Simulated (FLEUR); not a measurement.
# Collinear magnetic orders of HoHg with FLEUR, part 2 of 3

Aim: find out whether HoHg carries moments, and which collinear order costs least.

FLEUR MaX-R8.1; PBE with U = 4.3 eV, J = 0.7 eV on Ho f; all-electron FLAPW, Dirac cores, scalar-relativistic bands.

So far, largest spin moment in the muffin-tin sphere (μB): step 2 (run 1 (ferro +)) 3.98.

### Step 3. Run 2 (antiferro q=(1/2,1/2,1/2) +-)

Reversing part of the moments tests the sign of the couplings between them.

This order needs a doubled cell of 4 atoms. The mesh is halved along the doubled vector, so that both cells sample the same points. The k list default-1 (kpts.xml, not shown) is a Γ-centred 4×8×8 mesh.

inp.xml

```
<?xml version="1.0" encoding="UTF-8" standalone="no"?>
<fleurInput fleurInputVersion="0.39">
   <comment>
      HoHg
   </comment>
   <calculationSetup>
      <cutoffs Kmax="3.6" Gmax="10.8" GmaxXC="10.8" numbands="0"/>
      <scfLoop itmax="130" minDistance="0.0001" maxIterBroyd="15" imix="Anderson" alpha="0.05" precondParam="0.0" spinf="2.0" sdNocoIR="T"/>
      <coreElectrons ctail="T" frcor="F" kcrel="0" coretail_lmax="0"/>
      <xcFunctional name="pbe" relativisticCorrections="F"/>
      <magnetism jspins="2"/>
      <soc l_soc="F" theta="0.0" phi="0.0" spav="F"/>
      <expertModes spex="0" secvar="F"/>
      <geometryOptimization l_f="F" forcealpha="1.0" forcemix="BFGS" epsdisp="0.00001" epsforce="0.00001"/>
      <ldaU l_linMix="F" mixParam="0.05" spinf="1.0"/>
   </calculationSetup>
   <cell>
      <bzIntegration valenceElectrons="78.0" mode="hist" fermiSmearingEnergy="0.00293995">
         <kPointListSelection listName="default-1"/>
         <xi:include xmlns:xi="http://www.w3.org/2001/XInclude" href="kpts.xml"> </xi:include>
      </bzIntegration>
      <xi:include xmlns:xi="http://www.w3.org/2001/XInclude" href="sym.xml"> </xi:include>
      <bulkLattice scale="1.0">
         <bravaisMatrix>
            <row-1>   13.7798829005831980     0.0000000000000000     0.0000000000000000</row-1>
            <row-2>    6.8899414502915990     6.8899414502915990     0.0000000000000000</row-2>
            <row-3>    6.8899414502915990     0.0000000000000000     6.8899414502915990</row-3>
         </bravaisMatrix>
      </bulkLattice>
   </cell>
   <atomSpecies>
      <species name="Holmium (H4.001" element="Ho" atomicNumber="67">
         <mtSphere radius="2.8" gridPoints="925" logIncrement="0.014"/>
         <atomicCutoffs lmax="10" lnonsphr="8"/>
         <electronConfig flipSpins="F">
            <coreConfig>(1s1/2) (2s1/2) (2p1/2) (2p3/2) (3s1/2) (3p1/2) (3p3/2) (4s1/2) (3d3/2) (3d5/2) (4p1/2) (4p3/2) (4d3/2) (4d5/2)</coreConfig>
            <valenceConfig>(5s1/2) (5p1/2) (5p3/2) (6s1/2) (4f5/2) (4f7/2)</valenceConfig>
            <stateOccupation state="(4f5/2)" spinUp="3.0" spinDown="1.7142857142857"/>
            <stateOccupation state="(4f7/2)" spinUp="4.0" spinDown="2.2857142857143"/>
         </electronConfig>
         <energyParameters s="6" p="6" d="5" f="4"/>
         <ldaU l="3" U="4.3" J="0.7" l_amf="F"/>
         <lo type="SCLO" l="0" n="5" eDeriv="0"/>
         <lo type="SCLO" l="1" n="5" eDeriv="0"/>
      </species>
      <species name="Holmium (H-4.001" element="Ho" atomicNumber="67">
         <mtSphere radius="2.8" gridPoints="925" logIncrement="0.014"/>
         <atomicCutoffs lmax="10" lnonsphr="8"/>
         <electronConfig flipSpins="F">
            <coreConfig>(1s1/2) (2s1/2) (2p1/2) (2p3/2) (3s1/2) (3p1/2) (3p3/2) (4s1/2) (3d3/2) (3d5/2) (4p1/2) (4p3/2) (4d3/2) (4d5/2)</coreConfig>
            <valenceConfig>(5s1/2) (5p1/2) (5p3/2) (6s1/2) (4f5/2) (4f7/2)</valenceConfig>
            <stateOccupation state="(4f5/2)" spinUp="1.7142857142857" spinDown="3.0"/>
            <stateOccupation state="(4f7/2)" spinUp="2.2857142857143" spinDown="4.0"/>
         </electronConfig>
         <energyParameters s="6" p="6" d="5" f="4"/>
         <ldaU l="3" U="4.3" J="0.7" l_amf="F"/>
         <lo type="SCLO" l="0" n="5" eDeriv="0"/>
         <lo type="SCLO" l="1" n="5" eDeriv="0"/>
      </species>
      <species name="Mercury (Hg)" element="Hg" atomicNumber="80">
         <mtSphere radius="2.8" gridPoints="925" logIncrement="0.015"/>
         <atomicCutoffs lmax="10" lnonsphr="8"/>
         <electronConfig flipSpins="F">
            <coreConfig>(1s1/2) (2s1/2) (2p1/2) (2p3/2) (3s1/2) (3p1/2) (3p3/2) (4s1/2) (3d3/2) (3d5/2) (4p1/2) (4p3/2) (5s1/2) (4d3/2) (4d5/2) (4f5/2) (4f7/2)</coreConfig>
            <valenceConfig>(5p1/2) (5p3/2) (6s1/2) (5d3/2) (5d5/2)</valenceConfig>
         </electronConfig>
         <energyParameters s="6" p="6" d="5" f="5"/>
         <lo type="SCLO" l="1" n="5" eDeriv="0"/>
      </species>
   </atomSpecies>
   <atomGroups>
      <atomGroup species="Holmium (H4.001">
         <relPos label="                   1">1.000/2.000 1.000/2.000 1.000/2.000</relPos>
         <force calculate="T" relaxXYZ="TTT"/>
      </atomGroup>
      <atomGroup species="Holmium (H-4.001">
         <relPos label="                   2">.0000000000 1.000/2.000 1.000/2.000</relPos>
         <force calculate="T" relaxXYZ="TTT"/>
      </atomGroup>
      <atomGroup species="Mercury (Hg)">
         <relPos label="                   3">-1.000/4.000 .0000000000 .0000000000</relPos>
         <relPos label="                   4">1.000/4.000 .0000000000 .0000000000</relPos>
         <force calculate="T" relaxXYZ="TTT"/>
      </atomGroup>
   </atomGroups>
   <output dos="F" band="F" slice="F">
      <bandDOS minEnergy="-.5*Htr" maxEnergy="0.5*Htr" sigma="0.015" storeEVData="T"/>
      <plotting iplot="0" polar="F">
         <plot TwoD="T" vec1="  1.0  0.0  0.0" vec2="  0.0  1.0  0.0" vec3="  0.0  0.0  1.0" zero="  0.0  0.0  0.0" file="plot"/>
      </plotting>
      <moessbauerParams electricFieldGradient="F" isomerShift="F" coreHyperfine="F" valenceHyperfine="F"/>
   </output>
</fleurInput>
```

crystal.txt

```
HoHg
&input film=F cartesian=F /
7.29200000000  0.00000000000  0.00000000000
3.64600000000  3.64600000000  0.00000000000
3.64600000000  0.00000000000  3.64600000000
1.8897261246
1.0 1.0 1.0

4
67 0.75000000000  0.50000000000  0.50000000000 : 4.001
67 0.25000000000  0.50000000000  0.50000000000 : -4.001
80 0.00000000000  0.00000000000  0.00000000000
80 0.50000000000  0.00000000000  0.00000000000

&kpt div1=4 div2=8 div3=8 gamma=T /
```

Launch:

```
$ OMP_NUM_THREADS=1 inpgen -f crystal.txt > inpgen.log  # inp.xml is then edited as shown
$ OMP_NUM_THREADS=1 mpirun -n 4 fleur_MPI > fleur.log
```

Log:

```text
[banner, memory and clock lines left out]
Welcome to FLEUR        (www.flapw.de)
      MaX-Release 8.1          (www.max-centre.eu)

 ========== k-point set info ==========
 Selected k-point list: default-1
 k-point list type: mesh
 0 x 0 x 0
 Number of k points: 40

 ------------Calculation Setup---------------------------
 Number of PE/node        :            4
 Number of OMP-threads    :            1
 k-points in parallel     :            4
 pe's per k-point         :            1
 No of k-point loops      :           10
 Eigenvalue solver        :       lapack
 Number of basis functions:          555
 Approximate size of matrices (H+S) per k-point:         0.005 GB
 Iteration:     1   Distance:      51.23206055 me/bohr^3
 Iteration:     2   Distance:      46.85982695 me/bohr^3
 Iteration:     3   Distance:      41.96785080 me/bohr^3
 Iteration:     4   Distance:     100.24468261 me/bohr^3
 Iteration:     5   Distance:      82.24998569 me/bohr^3
 Iteration:     6   Distance:      24.75004876 me/bohr^3
 Iteration:     7   Distance:      11.99082643 me/bohr^3
 Iteration:     8   Distance:      11.62196483 me/bohr^3
 Iteration:     9   Distance:       6.99319168 me/bohr^3
 Iteration:    10   Distance:       3.44860548 me/bohr^3
[... 17 iterations left out ...]
 Iteration:    28   Distance:       0.02152577 me/bohr^3
 Iteration:    29   Distance:       0.01848844 me/bohr^3
 Iteration:    30   Distance:       0.00792135 me/bohr^3
 Iteration:    31   Distance:       0.00510633 me/bohr^3
 Iteration:    32   Distance:       0.00513063 me/bohr^3
 Iteration:    33   Distance:       0.00521653 me/bohr^3
 Iteration:    34   Distance:       0.00095796 me/bohr^3
 Iteration:    35   Distance:       0.00225483 me/bohr^3
 Iteration:    36   Distance:       0.00115012 me/bohr^3
 Iteration:    37   Distance:       0.00007478 me/bohr^3

 ********************************************************************
 Run finished successfully
 Stop message:
   all done
 ********************************************************************

--- out.xml (last complete iteration) ---
<iteration numberForCurrentRun="   37" overallNumber="   37">
         [... left out ...]
         <bandgap value="0.0000000302" units="eV"/>
         <sumValenceSingleParticleEnergies value="-24.5258439352" units="Htr"/>
         <FermiEnergy value="0.4205492340" units="Htr"/>
         <valenceDensity>
            <mtCharges spin="1">
               <mtCharge atomType="1" total="11.5148933" s="1.1226805" p="3.0238953" d="0.3870831" f="6.9783322"/>
               <mtCharge atomType="2" total="7.6060046" s="1.1107626" p="3.0145609" d="0.3181457" f="3.1596773"/>
               <mtCharge atomType="3" total="8.5937965" s="0.5244703" p="3.3368853" d="4.7253117" f="0.0051598"/>
            </mtCharges>
            <mtCharges spin="2">
               <mtCharge atomType="1" total="7.6060038" s="1.1107626" p="3.0145609" d="0.3181457" f="3.1596765"/>
               <mtCharge atomType="2" total="11.5148933" s="1.1226805" p="3.0238953" d="0.3870832" f="6.9783322"/>
               <mtCharge atomType="3" total="8.5937965" s="0.5244703" p="3.3368853" d="4.7253117" f="0.0051598"/>
            </mtCharges>
            <spinDependentCharge spin="1" total="39.0000004" interstitial="2.6915096" mtSpheres="36.3084908"/>
            <spinDependentCharge spin="2" total="38.9999996" interstitial="2.6915096" mtSpheres="36.3084900"/>
            <totalCharge value="78.0000000000"/>
         </valenceDensity>
         [... left out ...]
         <magneticMomentsInMTSpheres units="muBohr">
            <globalMagMoment atomType="1" vec="0.00000   0.00000   3.90889"/>
            <localMagMoment atomType="1" vec="0.00000   0.00000   3.90889"/>
            <globalMagMoment atomType="2" vec="0.00000   0.00000  -3.90889"/>
            <localMagMoment atomType="2" vec="0.00000   0.00000  -3.90889"/>
            <globalMagMoment atomType="3" vec="0.00000   0.00000   0.00000"/>
            <localMagMoment atomType="3" vec="0.00000   0.00000   0.00000"/>
         </magneticMomentsInMTSpheres>
         [... left out ...]
         <totalEnergy value="   -64580.7443986653" units="Htr">
            <sumOfEigenvalues value="   -39702.6385880350">
               <coreElectrons value="-39678.1127440998"/>
               <valenceElectrons value="-24.5258439352"/>
            </sumOfEigenvalues>
            <densityCoulombPotentialIntegral value="-111183.6637976295"/>
            <densityEffectivePotentialIntegral value="-112872.7956824495"/>
            <chargeDenXCDenIntegral value="-1291.1621776534"/>
            <FockExchangeEnergyValence value="0.0000000000"/>
            <FockExchangeEnergyCore value="0.0000000000"/>
         [... left out ...]
            <dftUCorrection value="-1.3747998522"/>
            <tkbTimesEntropy value="0.0058565247"/>
            <freeEnergy value="-64580.7502551899"/>
            <extrapolationTo0K value="-64580.7473269276"/>
         </totalEnergy>
         [... left out ...]
         <ldaUDensityMatrixConvergence>
            <distance spin="1" distance="0.000008"/>
            <distance spin="2" distance="0.000008"/>
         </ldaUDensityMatrixConvergence>
         <densityConvergence units="me/bohr^3">
            <chargeDensity spin="1" distance="0.0000528529"/>
            <chargeDensity spin="2" distance="0.0000522596"/>
            <overallChargeDensity distance="0.0000747757"/>
            <spinDensity distance="0.0000738755"/>
         </densityConvergence>
      </iteration>
```

Run time: 2.2 min. Hardware: 4 MPI ranks of Intel Xeon Platinum 8488C (Sapphire Rapids), shared host; peak memory 0.4 GiB.

Spin moment in the muffin-tin sphere by atom:

```
atom  spin moment in the muffin-tin sphere (μB)
 Ho1                                       3.91
 Ho2                                      -3.91
 Hg3                                       0.00
 Hg4                                       0.00
```

Read from the output:

- free energy: -1757331.7392 eV
- program's band gap on this mesh (in a metal only a level spacing): 3.02e-8 eV
- magnetization: 0 μB
- final state: antiferromagnetic

It lies 9.86 meV a seeded atom over the first start, and its largest moment is 3.91 μB against 3.98 μB.

### Step 4. Run 3 (antiferro q=(0,1/2,1/2) +-)

Another pattern of signs weighs the neighbour shells otherwise.

The cell is doubled to 4 atoms to hold this order. The mesh is halved along the doubled vector, so that both cells sample the same points. The k list default-1 (kpts.xml, not shown) is a Γ-centred 8×4×8 mesh.

inp.xml: that of step 3 with these lines changed.

```diff
@@ -24,5 +24,5 @@
          <bravaisMatrix>
-            <row-1>   13.7798829005831980     0.0000000000000000     0.0000000000000000</row-1>
-            <row-2>    6.8899414502915990     6.8899414502915990     0.0000000000000000</row-2>
-            <row-3>    6.8899414502915990     0.0000000000000000     6.8899414502915990</row-3>
+            <row-1>    6.8899414502915990     0.0000000000000000     0.0000000000000000</row-1>
+            <row-2>    0.0000000000000000    13.7798829005831980     0.0000000000000000</row-2>
+            <row-3>    0.0000000000000000     6.8899414502915990     6.8899414502915990</row-3>
          </bravaisMatrix>
@@ -72,3 +72,3 @@
       <atomGroup species="Holmium (H4.001">
-         <relPos label="                   1">1.000/2.000 1.000/2.000 1.000/2.000</relPos>
+         <relPos label="                   1">1.000/2.000 .0000000000 1.000/2.000</relPos>
          <force calculate="T" relaxXYZ="TTT"/>
@@ -76,3 +76,3 @@
       <atomGroup species="Holmium (H-4.001">
-         <relPos label="                   2">.0000000000 1.000/2.000 1.000/2.000</relPos>
+         <relPos label="                   2">1.000/2.000 1.000/2.000 1.000/2.000</relPos>
          <force calculate="T" relaxXYZ="TTT"/>
@@ -80,4 +80,4 @@
       <atomGroup species="Mercury (Hg)">
-         <relPos label="                   3">-1.000/4.000 .0000000000 .0000000000</relPos>
-         <relPos label="                   4">1.000/4.000 .0000000000 .0000000000</relPos>
+         <relPos label="                   3">.0000000000 .0000000000 .0000000000</relPos>
+         <relPos label="                   4">.0000000000 1.000/2.000 .0000000000</relPos>
          <force calculate="T" relaxXYZ="TTT"/>
```

crystal.txt

```
HoHg
&input film=F cartesian=F /
3.64600000000  0.00000000000  0.00000000000
0.00000000000  7.29200000000  0.00000000000
0.00000000000  3.64600000000  3.64600000000
1.8897261246
1.0 1.0 1.0

4
67 0.50000000000  0.00000000000  0.50000000000 : 4.001
67 0.50000000000  0.50000000000  0.50000000000 : -4.001
80 0.00000000000  0.00000000000  0.00000000000
80 0.00000000000  0.50000000000  0.00000000000

&kpt div1=8 div2=4 div3=8 gamma=T /
```

Log:

```text
[banner, memory and clock lines left out]
Welcome to FLEUR        (www.flapw.de)
      MaX-Release 8.1          (www.max-centre.eu)

 ========== k-point set info ==========
 Selected k-point list: default-1
 k-point list type: mesh
 0 x 0 x 0
 Number of k points: 68

 [... set-up left out ...]
 Iteration:     1   Distance:      51.24086746 me/bohr^3
 Iteration:     2   Distance:      46.86425991 me/bohr^3
 Iteration:     3   Distance:      41.97135199 me/bohr^3
 Iteration:     4   Distance:     100.35841920 me/bohr^3
 Iteration:     5   Distance:      82.39829055 me/bohr^3
[...]
[... left out ...]
            <freeEnergy value="-64580.7503908919"/>
            <extrapolationTo0K value="-64580.7474412943"/>
         </totalEnergy>
         [... left out ...]
         <ldaUDensityMatrixConvergence>
            <distance spin="1" distance="0.000006"/>
            <distance spin="2" distance="0.000004"/>
         </ldaUDensityMatrixConvergence>
         <densityConvergence units="me/bohr^3">
            <chargeDensity spin="1" distance="0.0000598427"/>
            <chargeDensity spin="2" distance="0.0000429628"/>
            <overallChargeDensity distance="0.0000736344"/>
            <spinDensity distance="0.0000737014"/>
         </densityConvergence>
      </iteration>
```

Run time: 4.3 min. Hardware: 4 MPI ranks; peak memory 0.48 GiB; 17 min of CPU time.

Spin moment in the muffin-tin sphere by atom:

```
atom  spin moment in the muffin-tin sphere (μB)
 Ho1                                       3.93
 Ho2                                      -3.93
 Hg3                                       0.00
 Hg4                                       0.00
```

Numbers from this step:

| Quantity | Value |
| --- | --- |
| free energy | -1757331.7429 eV |
| program's band gap on this mesh (in a metal only a level spacing) | 0.002636 eV |
| magnetization | 0 μB |
| final state | antiferromagnetic |

It lies 8.02 meV a seeded atom over the first start, and its largest moment is 3.93 μB against 3.98 μB.

### Step 5. Start 4: antiferro q=(0,0,1/2) +-

Another pattern of signs weighs the neighbour shells otherwise.

This order needs a doubled cell of 4 atoms. The mesh is halved along the doubled vector, so that both cells sample the same points. The k list default-1 (kpts.xml, not shown) is a Γ-centred 8×8×4 mesh.

inp.xml: that of step 4 with these lines changed.

```diff
@@ -25,4 +25,4 @@
             <row-1>    6.8899414502915990     0.0000000000000000     0.0000000000000000</row-1>
-            <row-2>    0.0000000000000000    13.7798829005831980     0.0000000000000000</row-2>
-            <row-3>    0.0000000000000000     6.8899414502915990     6.8899414502915990</row-3>
+            <row-2>    0.0000000000000000     6.8899414502915990     0.0000000000000000</row-2>
+            <row-3>    0.0000000000000000     0.0000000000000000    13.7798829005831980</row-3>
          </bravaisMatrix>
@@ -72,3 +72,3 @@
       <atomGroup species="Holmium (H4.001">
-         <relPos label="                   1">1.000/2.000 .0000000000 1.000/2.000</relPos>
+         <relPos label="                   1">1.000/2.000 1.000/2.000 .0000000000</relPos>
          <force calculate="T" relaxXYZ="TTT"/>
@@ -80,4 +80,4 @@
       <atomGroup species="Mercury (Hg)">
-         <relPos label="                   3">.0000000000 .0000000000 .0000000000</relPos>
-         <relPos label="                   4">.0000000000 1.000/2.000 .0000000000</relPos>
+         <relPos label="                   3">.0000000000 .0000000000 -1.000/4.000</relPos>
+         <relPos label="                   4">.0000000000 .0000000000 1.000/4.000</relPos>
          <force calculate="T" relaxXYZ="TTT"/>
```

crystal.txt

```
HoHg
&input film=F cartesian=F /
3.64600000000  0.00000000000  0.00000000000
0.00000000000  3.64600000000  0.00000000000
0.00000000000  0.00000000000  7.29200000000
1.8897261246
1.0 1.0 1.0

4
67 0.50000000000  0.50000000000  0.25000000000 : 4.001
67 0.50000000000  0.50000000000  0.75000000000 : -4.001
80 0.00000000000  0.00000000000  0.00000000000
80 0.00000000000  0.00000000000  0.50000000000

&kpt div1=8 div2=8 div3=4 gamma=T /
```

Log:

```text
[banner, memory and clock lines left out]
Welcome to FLEUR        (www.flapw.de)
      MaX-Release 8.1          (www.max-centre.eu)

 ========== k-point set info ==========
 Selected k-point list: default-1
 k-point list type: mesh
 0 x 0 x 0
 Number of k points: 48

 [... set-up left out ...]
 Iteration:     1   Distance:      51.23979746 me/bohr^3
 Iteration:     2   Distance:      46.87024059 me/bohr^3
 Iteration:     3   Distance:      42.00218228 me/bohr^3
 Iteration:     4   Distance:     100.25799707 me/bohr^3
 Iteration:     5   Distance:      82.17559190 me/bohr^3
[...]
[... left out ...]
            <freeEnergy value="-64580.7505997495"/>
            <extrapolationTo0K value="-64580.7477186990"/>
         </totalEnergy>
         [... left out ...]
         <ldaUDensityMatrixConvergence>
            <distance spin="1" distance="0.000004"/>
            <distance spin="2" distance="0.000002"/>
         </ldaUDensityMatrixConvergence>
         <densityConvergence units="me/bohr^3">
            <chargeDensity spin="1" distance="0.0000586696"/>
            <chargeDensity spin="2" distance="0.0000519634"/>
            <overallChargeDensity distance="0.0000784562"/>
            <spinDensity distance="0.0000782896"/>
         </densityConvergence>
      </iteration>
```

Run time: 2.8 min. Hardware: 4 MPI ranks; peak memory 0.41 GiB.

Read from the output:

```
free energy                                                       : -1757331.7486 eV
program's band gap on this mesh (in a metal only a level spacing) : 0.001693 eV
magnetization                                                     : 0 μB
final state                                                       : antiferromagnetic
largest moment                                                    : 3.951 μB
```

It lies 5.18 meV a seeded atom over the first start, and its largest moment is 3.95 μB against 3.98 μB.

(Continued in part 3 of 3.)

[Logs and program files are shortened in this print: banners, set-up blocks, solver, clock and traceback lines can be left out without a mark of their own.]

[Logs are printed without paths, hosts, clocks, repeated set-up lines and the standing remarks that a program may print on its own settings, such as how far it seeks lower states.]

[Hosts, paths, dates, database ids (printed as entryN), source tags and the programs' standing remarks are cut or masked in the printed files.]

[Where a cell is said to come from a database of computed structures, the database is the Materials Project.]
